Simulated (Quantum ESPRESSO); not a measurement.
# Collinear magnetic orders of MnAu2 with Quantum ESPRESSO

A self-consistent run ends on one state, which hangs on the start. Several orders of MnAu2 are started in Quantum ESPRESSO and their energies compared.

Calculated with Quantum ESPRESSO 7.5; PBE; plane waves with GBRV 1.5 PBE potentials, no spin-orbit coupling.

## (1) Set-up

It takes space group I4/mmm (No. 139, tetragonal). Conventional cell: a = 3.388 Å, b = 3.388 Å, c = 8.755 Å, α = 90.00°, β = 90.00°, γ = 90.00°. Nearest to Mn lie 10 Au at 2.78 to 2.97 Å. Nearest to Au lie 5 Mn at 2.78 to 2.97 Å and 5 Au at 2.81 to 2.86 Å. Farther neighbours are not listed.

The cell comes from Materials Project 2023-11-01, a database of computed structures, and need not be the stable phase.

## (2) Start 1: ferro +

The signs are those of the starting moments on the seeded atoms, the atoms that are given a moment.

File pw.in:

```
&CONTROL
  calculation = 'scf'
  prefix = 'pwscf'
  outdir = './tmp'
  pseudo_dir = './pseudo'
  disk_io = 'nowf'
/
&SYSTEM
  ibrav = 0
  celldm(1) = 8
  nat = 3
  ntyp = 2
  ecutwfc = 40
  ecutrho = 280
  nbnd = 28
  occupations = 'smearing'
  smearing = 'fd'
  degauss = 0.00367493
  nspin = 2
  starting_magnetization(1) = 0.2333
  starting_magnetization(2) = 0
/
&ELECTRONS
  conv_thr = 6d-09
  electron_maxstep = 150
  mixing_beta = 0.3
/
ATOMIC_SPECIES
Mn     54.9380 mn_pbe_v1.5.uspp.F.UPF
Au    196.9666 au_pbe_v1.uspp.F.UPF
CELL_PARAMETERS alat
  -0.4001773610746    0.4001773610746    1.0340716702279
   0.4001773610746   -0.4001773610746    1.0340716702279
   0.4001773610746    0.4001773610746   -1.0340716702279
ATOMIC_POSITIONS crystal
Mn      0.0000000000    0.0000000000    0.0000000000
Au      0.6603277800    0.6603277800    0.0000000000
Au      0.3396722200    0.3396722200    0.0000000000
K_POINTS automatic
12 12 12 0 0 0
```

Command:

```sh
OMP_NUM_THREADS=1 mpirun -n 4 pw.x -nk 4 -in pw.in > pw.out
```

Log:

```text
Program PWSCF v.7.5 starts

     Message from routine setup:
     using ibrav=0 with symmetry is DISCOURAGED, use correct ibrav instead

     K-points division:     npool     =       4
     Subspace diagonalization in iterative solution of the eigenvalue problem:

     G-vector sticks info
     --------------------
     sticks:   dense  smooth     PW     G-vecs:    dense   smooth      PW
     Sum        1681     943    363                26877    11525    2669

     Using Slab Decomposition

     bravais-lattice index     =            0
     lattice parameter (alat)  =       8.0000  a.u.
     unit-cell volume          =     339.1452 (a.u.)^3
     number of atoms/cell      =            3
     number of atomic types    =            2
     number of electrons       =        37.00
     number of Kohn-Sham states=           28
     kinetic-energy cutoff     =      40.0000  Ry
     charge density cutoff     =     280.0000  Ry
     scf convergence threshold =      6.0E-09
     mixing beta               =       0.3000
     number of iterations used =            8  plain     mixing
     Exchange-correlation= SLA  PW   PBE  PBE
                           (   1   4   3   4   0   0   0)

     celldm(1)=   8.000000  celldm(2)=   0.000000  celldm(3)=   0.000000
     celldm(4)=   0.000000  celldm(5)=   0.000000  celldm(6)=   0.000000

     crystal axes: (cart. coord. in units of alat)
               a(1) = (  -0.400177   0.400177   1.034072 )
               a(2) = (   0.400177  -0.400177   1.034072 )
               a(3) = (   0.400177   0.400177  -1.034072 )

     reciprocal axes: (cart. coord. in units 2 pi/alat)
               b(1) = ( -0.000000  1.249446  0.483525 )
               b(2) = (  1.249446 -0.000000  0.483525 )
               b(3) = (  1.249446  1.249446  0.000000 )

     PseudoPot. # 1 for Mn read from file:
     mn_pbe_v1.5.uspp.F.UPF
     Pseudo is Ultrasoft + core correction, Zval = 15.0
     Generated by new atomic code, or converted to UPF format
     Using radial grid of  859 points,  6 beta functions with:
                l(1) =   0
                l(2) =   0
                l(3) =   1
                l(4) =   1
                l(5) =   2
                l(6) =   2
     Q(r) pseudized with  8 coefficients,  rinner =    0.950   0.950   0.950
                                                       0.950   0.950

     PseudoPot. # 2 for Au read from file:
     au_pbe_v1.uspp.F.UPF
     Pseudo is Ultrasoft + core correction, Zval = 11.0
     Generated by new atomic code, or converted to UPF format
     Using radial grid of  985 points,  7 beta functions with:
                l(1) =   0
                l(2) =   0
                l(3) =   1
                l(4) =   1
                l(5) =   2
                l(6) =   2
                l(7) =   3
     Q(r) pseudized with  6 coefficients,  rinner =    1.900   1.900   1.900
                                                       1.900   1.900   1.900
                                                       1.900

     atomic species   valence    mass     pseudopotential
     Mn               15.00    54.93800     Mn( 1.00)
     Au               11.00   196.96660     Au( 1.00)

     Starting magnetic structure
     atomic species   magnetization
     Mn              0.233
     Au              0.000

     16 Sym. Ops., with inversion, found

   Cartesian axes

     site n.     atom                  positions (alat units)
         1        Mn     tau(   1) = (   0.0000000   0.0000000   0.0000000  )
         2        Au     tau(   2) = (  -0.0000000  -0.0000000   1.3656525  )
         3        Au     tau(   3) = (   0.0000000   0.0000000   0.7024908  )

     number of k points=   163  Fermi-Dirac smearing, width (Ry)=  0.0037

     Number of k-points >= 100: set verbosity='high' to print them.

     Dense  grid:    26877 G-vectors     FFT dimensions: (  54,  54,  54)

     Smooth grid:    11525 G-vectors     FFT dimensions: (  40,  40,  40)

     Check: negative core charge=   -0.000016
     Generating pointlists ...
     new r_m :   0.2706 (alat units)  2.1645 (a.u.) for type    1
     new r_m :   0.2706 (alat units)  2.1645 (a.u.) for type    2

     Initial potential from superposition of free atoms

     starting charge      36.4997, renormalised to      37.0000
     Starting wfcs are   31 randomized atomic wfcs

     Self-consistent Calculation

     iteration #  1     ecut=    40.00 Ry     beta= 0.30
     Davidson diagonalization with overlap
     ethr =  1.00E-02,  avg # of iterations =  4.0

     total energy              =    -441.02083826 Ry
     estimated scf accuracy    <       0.85130479 Ry

     total magnetization       =     3.70 Bohr mag/cell
     absolute magnetization    =     3.83 Bohr mag/cell

     iteration #  2     ecut=    40.00 Ry     beta= 0.30
     Davidson diagonalization with overlap
     ethr =  2.30E-03,  avg # of iterations =  2.0

     total energy              =    -441.12475767 Ry
     estimated scf accuracy    <       0.40739837 Ry

     total magnetization       =     3.83 Bohr mag/cell
     absolute magnetization    =     3.97 Bohr mag/cell

     iteration #  3     ecut=    40.00 Ry     beta= 0.30
     Davidson diagonalization with overlap
     ethr =  1.10E-03,  avg # of iterations =  1.6

     total energy              =    -441.19858594 Ry
     estimated scf accuracy    <       0.06141476 Ry

     total magnetization       =     3.91 Bohr mag/cell
     absolute magnetization    =     4.08 Bohr mag/cell

     [... further iterations left out ...]

     iteration #  9     ecut=    40.00 Ry     beta= 0.30
     Davidson diagonalization with overlap
     ethr =  1.32E-08,  avg # of iterations =  2.1

     negative rho (up, down):  0.000E+00 1.442E-04

     total energy              =    -441.21140945 Ry
     estimated scf accuracy    <       0.00000097 Ry

     total magnetization       =     4.03 Bohr mag/cell
     absolute magnetization    =     4.32 Bohr mag/cell

     iteration # 10     ecut=    40.00 Ry     beta= 0.30
     Davidson diagonalization with overlap
     ethr =  2.62E-09,  avg # of iterations =  3.0

     negative rho (up, down):  0.000E+00 1.445E-04

     total energy              =    -441.21140982 Ry
     estimated scf accuracy    <       0.00000004 Ry

     total magnetization       =     4.03 Bohr mag/cell
     absolute magnetization    =     4.33 Bohr mag/cell

     iteration # 11     ecut=    40.00 Ry     beta= 0.30
     Davidson diagonalization with overlap
     ethr =  1.13E-10,  avg # of iterations =  4.6

     negative rho (up, down):  0.000E+00 1.441E-04

     total energy              =    -441.21140991 Ry
     estimated scf accuracy    <       0.00000012 Ry

     total magnetization       =     4.03 Bohr mag/cell
     absolute magnetization    =     4.33 Bohr mag/cell

     iteration # 12     ecut=    40.00 Ry     beta= 0.30
     Davidson diagonalization with overlap
     ethr =  1.13E-10,  avg # of iterations =  2.0

     negative rho (up, down):  0.000E+00 1.440E-04

     Magnetic moment per site  (integrated on atomic sphere of radius R)
     atom   1 (R=0.271)  charge= 13.5852  magn=  3.9067
     atom   2 (R=0.271)  charge=  9.1021  magn=  0.0488
     atom   3 (R=0.271)  charge=  9.1021  magn=  0.0488

     End of self-consistent calculation

     Number of k-points >= 100: set verbosity='high' to print the bands.

     the Fermi energy is    14.9190 ev

!    total energy              =    -441.21140994 Ry
     estimated scf accuracy    <          2.1E-09 Ry
     smearing contrib. (-TS)   =      -0.00049160 Ry
     internal energy E=F+TS    =    -441.21091834 Ry

     The total energy is F=E-TS. E is the sum of the following terms:
     one-electron contribution =     -97.00149584 Ry
     hartree contribution      =      81.96627692 Ry
     xc contribution           =    -151.14795603 Ry
     ewald contribution        =    -275.02774338 Ry

     total magnetization       =     4.03 Bohr mag/cell
     absolute magnetization    =     4.33 Bohr mag/cell

     convergence has been achieved in  12 iterations

=------------------------------------------------------------------------------=
   JOB DONE.
=------------------------------------------------------------------------------=
```

The job ended after 76 s (4 MPI ranks of Intel Xeon 6975P-C (Granite Rapids), shared host; peak memory 0.75 GiB; 5 min of CPU time).

Spin moment in the atom's sphere by atom:

| atom | spin moment in the atom's sphere (μB) |
| --- | --- |
| Mn1 | 3.91 |
| Au2 | 0.05 |
| Au3 | 0.05 |

This step gave:

```yaml
smearing_term_ts: 0.006689 eV
magnetization: 4.033 μB
absolute_magnetization: 4.327 μB
final_state: ferromagnetic
```

Spin density in the ac plane of the conventional cell at fractional y = 0.000, with atoms of Mn and Au within 0.2 Å of it.

Values in e/Å³, 24 rows by 14 columns, each cell a mean:
```
4.7 3.4 1.3 0.4 0.1 0.0 0.0 0.0 0.0 0.1 0.2 0.6 1.9 3.9
1.1 0.8 0.4 0.2 0.1 0.0 0.0 0.0 0.0 0.0 0.1 0.2 0.5 0.9
0.2 0.1 0.1 0.0 0.0 0.0 0.0 0.0 0.0 0.0 0.0 0.1 0.1 0.1
0.0 0.0 0.0 0.0 0.0 0.0 0.0 0.0 0.0 0.0 0.0 0.0 0.0 0.0
0.0 0.0 0.0 0.0 0.0 0.0 0.0 0.0 0.0 0.0 0.0 0.0 0.0 0.0
0.0 0.0 0.0 0.0 0.0 0.0 0.0 0.0 0.0 0.0 0.0 0.0 0.0 0.0
0.0 0.0 0.0 0.0 0.0 0.0 0.0 0.0 0.0 0.0 0.0 0.0 0.0 0.0
0.1 0.0 0.0 0.0 0.0 0.0 0.0 0.0 0.0 0.0 0.0 0.0 0.0 0.0
0.1 0.1 0.0 0.0 0.0 0.0 0.0 0.0 0.0 0.0 0.0 0.0 0.0 0.1
0.0 0.0 0.0 0.0 0.0 0.0 0.0 0.0 0.0 0.0 0.0 0.0 0.0 0.0
0.0 0.0 0.0 0.0 0.0 0.0 0.0 0.0 0.0 0.0 0.0 0.0 0.0 0.0
0.0 0.0 0.0 0.0 0.0 0.0 0.0 0.0 0.0 0.0 0.0 0.0 0.0 0.0
0.0 0.0 0.0 0.0 0.0 0.0 0.0 0.0 0.0 0.0 0.0 0.0 0.0 0.0
0.0 0.0 0.0 0.0 0.0 0.0 0.0 0.0 0.0 0.0 0.0 0.0 0.0 0.0
0.0 0.0 0.0 0.0 0.0 0.0 0.0 0.0 0.0 0.0 0.0 0.0 0.0 0.0
0.1 0.1 0.0 0.0 0.0 0.0 0.0 0.0 0.0 0.0 0.0 0.0 0.0 0.1
0.1 0.0 0.0 0.0 0.0 0.0 0.0 0.0 0.0 0.0 0.0 0.0 0.0 0.0
0.0 0.0 0.0 0.0 0.0 0.0 0.0 0.0 0.0 0.0 0.0 0.0 0.0 0.0
0.0 0.0 0.0 0.0 0.0 0.0 0.0 0.0 0.0 0.0 0.0 0.0 0.0 0.0
0.0 0.0 0.0 0.0 0.0 0.0 0.0 0.0 0.0 0.0 0.0 0.0 0.0 0.0
0.1 0.1 0.0 0.0 0.0 0.0 0.0 0.0 0.0 0.0 0.0 0.0 0.0 0.1
0.4 0.3 0.2 0.1 0.0 0.0 0.0 0.0 0.0 0.0 0.0 0.1 0.2 0.3
2.5 1.7 0.7 0.3 0.1 0.0 0.0 0.0 0.0 0.0 0.1 0.4 1.0 2.0
5.7 4.6 1.8 0.5 0.2 0.0 0.0 0.0 0.0 0.1 0.2 0.7 2.6 5.1
```
Columns run along a (3.4 Å), rows up along c (8.8 Å), edges of the conventional cell, whose origin can differ from the input's. Atoms in or near the plane, at fractional coordinates: Mn at (0.00, 0.00), Au at (0.00, 0.66), Au at (0.00, 0.34).

Valence density in the ac plane of the conventional cell at fractional y = 0.000, with atoms of Mn and Au within 0.2 Å of it. It is the smooth field of the valence electrons, not physical close to the nuclei.

Ten steps, logarithmic in the rise over the least value, from '_' (0 e/Å³) to '@' (16 e/Å³), each cell a mean:
```
@@@@##--..__________::==%%@@
****--::____________..::==**
::....__________________..::
____________________________
......________________......
==----::..__________..::--==
**++++--::..______..::==++**
##****==--..______::--++****
##****==--..______::--++****
++++==--::..______..::==++++
----::::..__________..::----
::......______________......
::::....____________....::::
====--::..________..::--====
****++==::..______..--==++**
##****++--..______::--++****
****++==::..______..--++****
++++==--..________..::--==++
::::::..____________....::::
....______________________..
....______________________..
==--::..______________..::--
%%%%++--..__________..--**%%
@@@@##==..__________::++%%@@
```
Columns run along a (3.4 Å), rows up along c (8.8 Å), edges of the conventional cell, whose origin can differ from the input's. Atoms in or near the plane, at fractional coordinates: Mn at (0.00, 0.00), Au at (0.00, 0.66), Au at (0.00, 0.34).

[end of part 1 of 2]

[Logs and program files are shortened in this print: banners, set-up blocks, solver, clock and traceback lines can be left out without a mark of their own.]

[Logs are printed without paths, hosts, clocks, repeated set-up lines and the standing remarks that a program may print on its own settings, such as how far it seeks lower states.]

[Hosts, paths, dates, database ids (printed as entryN), source tags and the programs' standing remarks are cut or masked in the printed files.]

[Where a cell is said to come from a database of computed structures, the database is the Materials Project.]
